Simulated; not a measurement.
# A Hubbard U under G0W0: WS2 (Tungstenite)

Wanted: the sensitivity of G0W0 for WS2 (Tungstenite) to the U on W d.

Program: an electronic-structure code. Level of theory: G0W0 on a series of starts, plane waves, PAW. Results are calculated unless marked as measured.

Report form: the programs' logs are mostly left out.

## 1. The starting structure

The structure is hexagonal, space group P6_3/mmc (No. 194). Conventional cell: a = 3.153 Å, b = 3.153 Å, c = 12.323 Å, α = 90.00°, β = 90.00°, γ = 120.00°. Nearest to W lie 6 S at 2.40 Å. Nearest to S lie 3 W at 2.40 Å. Farther neighbours and most contacts between anions are not listed.

The cell and positions come from the Crystallography Open Database and are kept as given unless a step says otherwise. Spin-orbit coupling is left out unless a step names it.

## 2. Start PBE

Now the one-shot GW correction: screening in the RPA, then the self-energy of the levels asked for. This step takes PAW set soft_1 files.

This step: G0W0 on PBE, plane waves, PAW; PAW set soft_1.

The input, input.yaml:

```yaml
crystal:
  lattice:
    - [3.1532, 0.0, 0.0]
    - [-1.5766, 2.7307513032, 0.0]
    - [0.0, 0.0, 12.323]
  atoms:
    - { symbol: W, position: [0.3333333333, 0.6666666667, 0.25] }
    - { symbol: W, position: [0.6666666667, 0.3333333333, 0.75] }
    - { symbol: S, position: [0.3333333333, 0.6666666667, 0.6225] }
    - { symbol: S, position: [0.6666666667, 0.3333333333, 0.1225] }
    - { symbol: S, position: [0.3333333333, 0.6666666667, 0.8775] }
    - { symbol: S, position: [0.6666666667, 0.3333333333, 0.3775] }
kpoints:
  mp_grid: { grid: [6, 6, 2] }
hamiltonian:
  xc: pbe
  pseudopotentials: { kind: paw, paw: { folder: soft_1 } }
scf:
  occupations: { method: fixed }
gw:
  n_empty_bands: 442
  ecut_chi: 150.0
  qp_bands: [v2, c2]
  qp_kpoints: band_edges
  screening: { model: contour_deformation }
```

Launch:

```sh
dft run input.yaml --threads 4 --pin off --max-ram 138240MiB --backend cuda --events-out ev --progress --plain --runs-dir out --devices 1 --max-vram 26GiB
```

Run time: 27 s. Hardware: 1 × NVIDIA H100 80GB HBM3 (shared by 3 runs) with 4 threads of AMD EPYC 7R13 (Zen 3), shared host; peak memory 1.7 GiB.

Numbers from this step:

```
bands summed                                 : 468
RPA ε∞ on this mesh (eigenvalues)            : 5.918, 13.93, 13.93
plane waves in the screening matrix          : 439
q-points in the mesh                         : 72
G0W0 gap on the mesh                         : 1.370 eV
k of the valence top                         : 0, 0, 0
k of the conduction bottom                   : 0.1667, 0.1667, 0
starting gap on the mesh                     : 0.9782 eV
Z at the valence top                         : 0.7560
Z at the conduction bottom                   : 0.7674
least direct G0W0 gap on the computed points : 2.321 eV
```

The gap on the mesh goes from 0.98 eV to 1.37 eV, a correction of +0.39 eV. Between the two edge states, bare exchange in place of the xc potential would open the gap by 4.62 eV, and correlation takes back 4.23 eV.

## 3. Start PBE+U(W-d,1)

A Hubbard term shifts the chosen shell in the start, and with it the screening and the orbitals.

This step: G0W0 on PBE+U, plane waves, PAW; PAW set soft_1.

input.yaml: that of step 2 with these lines changed.

```diff
@@ -16,2 +16,5 @@
   xc: pbe
+  hubbard:
+    projectors: ortho-atomic
+    sites: [{ species: W, l: d, u_eff: 1.0 }]
   pseudopotentials: { kind: paw, paw: { folder: soft_1 } }
```

Run time: 23 s. Hardware: 1 × NVIDIA H100 80GB HBM3 (shared by 3 runs) with 4 threads; peak memory 1.7 GiB; 40 s of CPU time.

Numbers from this step:

```
bands summed                                 : 468
RPA ε∞ on this mesh (eigenvalues)            : 5.924, 13.99, 13.99
plane waves in the screening matrix          : 439
q-points in the mesh                         : 72
G0W0 gap on the mesh                         : 1.375 eV
k of the valence top                         : 0, 0, 0
k of the conduction bottom                   : 0.1667, 0.1667, 0
starting gap on the mesh                     : 0.9995 eV
Z at the valence top                         : 0.7558
Z at the conduction bottom                   : 0.7673
least direct G0W0 gap on the computed points : 2.311 eV
```

Against the run with 6×6×2 mesh, 442 empty bands, screening to 150 eV, PAW set soft_1 files on PBE, the gap moves by +0.005 eV, while the start moved by +0.02 eV.

## 4. Start PBE+U(W-d,4)

input.yaml: that of step 3 with these lines changed.

```diff
@@ -18,3 +18,3 @@
     projectors: ortho-atomic
-    sites: [{ species: W, l: d, u_eff: 1.0 }]
+    sites: [{ species: W, l: d, u_eff: 4.0 }]
   pseudopotentials: { kind: paw, paw: { folder: soft_1 } }
```

The job ended after 27 s (1 × NVIDIA H100 80GB HBM3 (shared by 3 runs) with 4 threads; peak memory 1.7 GiB; 41 s of CPU time).

Numbers from this step:

```
bands summed                                 : 468
RPA ε∞ on this mesh (eigenvalues)            : 5.950, 14.44, 14.44
plane waves in the screening matrix          : 439
G0W0 gap on the mesh                         : 1.395 eV
k of the valence top                         : 0, 0, 0
k of the conduction bottom                   : 0.1667, 0.1667, 0
starting gap on the mesh                     : 1.095 eV
least direct G0W0 gap on the computed points : 2.266 eV
```

Against the run with 6×6×2 mesh, 442 empty bands, screening to 150 eV, PAW set soft_1 files on PBE+U(W-d,1), the gap moves by +0.02 eV, while the start moved by +0.10 eV.

## 5. Start PBE+U(W-d,8)

input.yaml: that of step 4 with these lines changed.

```diff
@@ -18,3 +18,3 @@
     projectors: ortho-atomic
-    sites: [{ species: W, l: d, u_eff: 4.0 }]
+    sites: [{ species: W, l: d, u_eff: 8.0 }]
   pseudopotentials: { kind: paw, paw: { folder: soft_1 } }
```

It took 34 s on 1 × NVIDIA H100 80GB HBM3 (shared by 3 runs) with 4 threads; peak memory 1.9 GiB; 47 s of CPU time.

Numbers from this step:

```yaml
bands_summed: 468
rpa_eps_infinity_on_this_mesh_eigenvalues: 6.023, 23.63, 23.63
plane_waves_in_the_screening_matrix: 439
g0w0_gap_on_the_mesh: 1.433 eV
k_of_the_valence_top: 0, 0, 0
k_of_the_conduction_bottom: 0.1667, 0.1667, 0
starting_gap_on_the_mesh: 0.9653 eV
least_direct_g0w0_gap_on_the_computed_points: 1.984 eV
```

Against the run with 6×6×2 mesh, 442 empty bands, screening to 150 eV, PAW set soft_1 files on PBE+U(W-d,4), the gap moves by +0.04 eV, while the start moved by −0.13 eV.

## 6. The series

All with 6×6×2 mesh, 442 empty bands, screening to 150 eV, PAW set soft_1 files. Times are wall times on 1 × NVIDIA H100 80GB HBM3 (shared by 3 runs) with 4 threads of AMD EPYC 7R13 (Zen 3), shared host, good to a factor of about two.

| U on W d (eV) | starting gap (eV) | G0W0 gap (eV) | shift (eV) | mean RPA ε∞ | time |
| --- | --- | --- | --- | --- | --- |
| 0 | 0.98 | 1.37 | +0.39 | 11.26 | 27 s |
| 1 | 1.00 | 1.37 | +0.38 | 11.30 | 23 s |
| 4 | 1.10 | 1.40 | +0.30 | 11.61 | 27 s |
| 8 | 0.97 | 1.43 | +0.47 | 17.76 | 34 s |

## 7. Summary of results

| Quantity | Value |
| --- | --- |
| PBE | start 0.98 eV, G0W0 1.37 eV |
| PBE+U(W-d,1) | start 1.00 eV, G0W0 1.37 eV |
| PBE+U(W-d,4) | start 1.10 eV, G0W0 1.40 eV |
| PBE+U(W-d,8) | start 0.97 eV, G0W0 1.43 eV |
| known limits | not at the basis limit; no spin-orbit coupling; coarse k mesh |

From 0 to 8 eV the starting gap changes by −0.01 eV and the G0W0 gap by +0.06 eV, while the mean ε∞ goes from 11.26 to 17.76. The correction stays positive over the whole series, so no start here reproduces itself. Bands and cutoff are finite, so the gap is not at the basis limit. The miss can reach some tenths of an eV and take either sign; the mesh is an error of its own. The 6×6×2 mesh is coarse for this cell (its supercell is 19 Å along the shortest edge). The RPA ε∞ on it, from the PBE start, is 5.92 and 13.93; such meshes misread the long-range screening, most where the gap is narrow. The many-body steps are scalar-relativistic: spin-orbit coupling is not in them.

[Paths, hosts, dates, memory and timing lines, banners, echoed tables and standing remarks are left out of the program output.]

[Logs are printed without paths, hosts, clocks, repeated set-up lines and the standing remarks that a program may print on its own settings, such as how far it seeks lower states.]

[Runs of the session that timed out or met a known fault of the program may be left out.]

[Cells called generated may have been cut or substituted from an entry of the Crystallography Open Database or the Materials Project.]

[Hosts, paths, dates, database ids (printed as entryN), source tags and the programs' standing remarks are cut or masked in the printed files.]
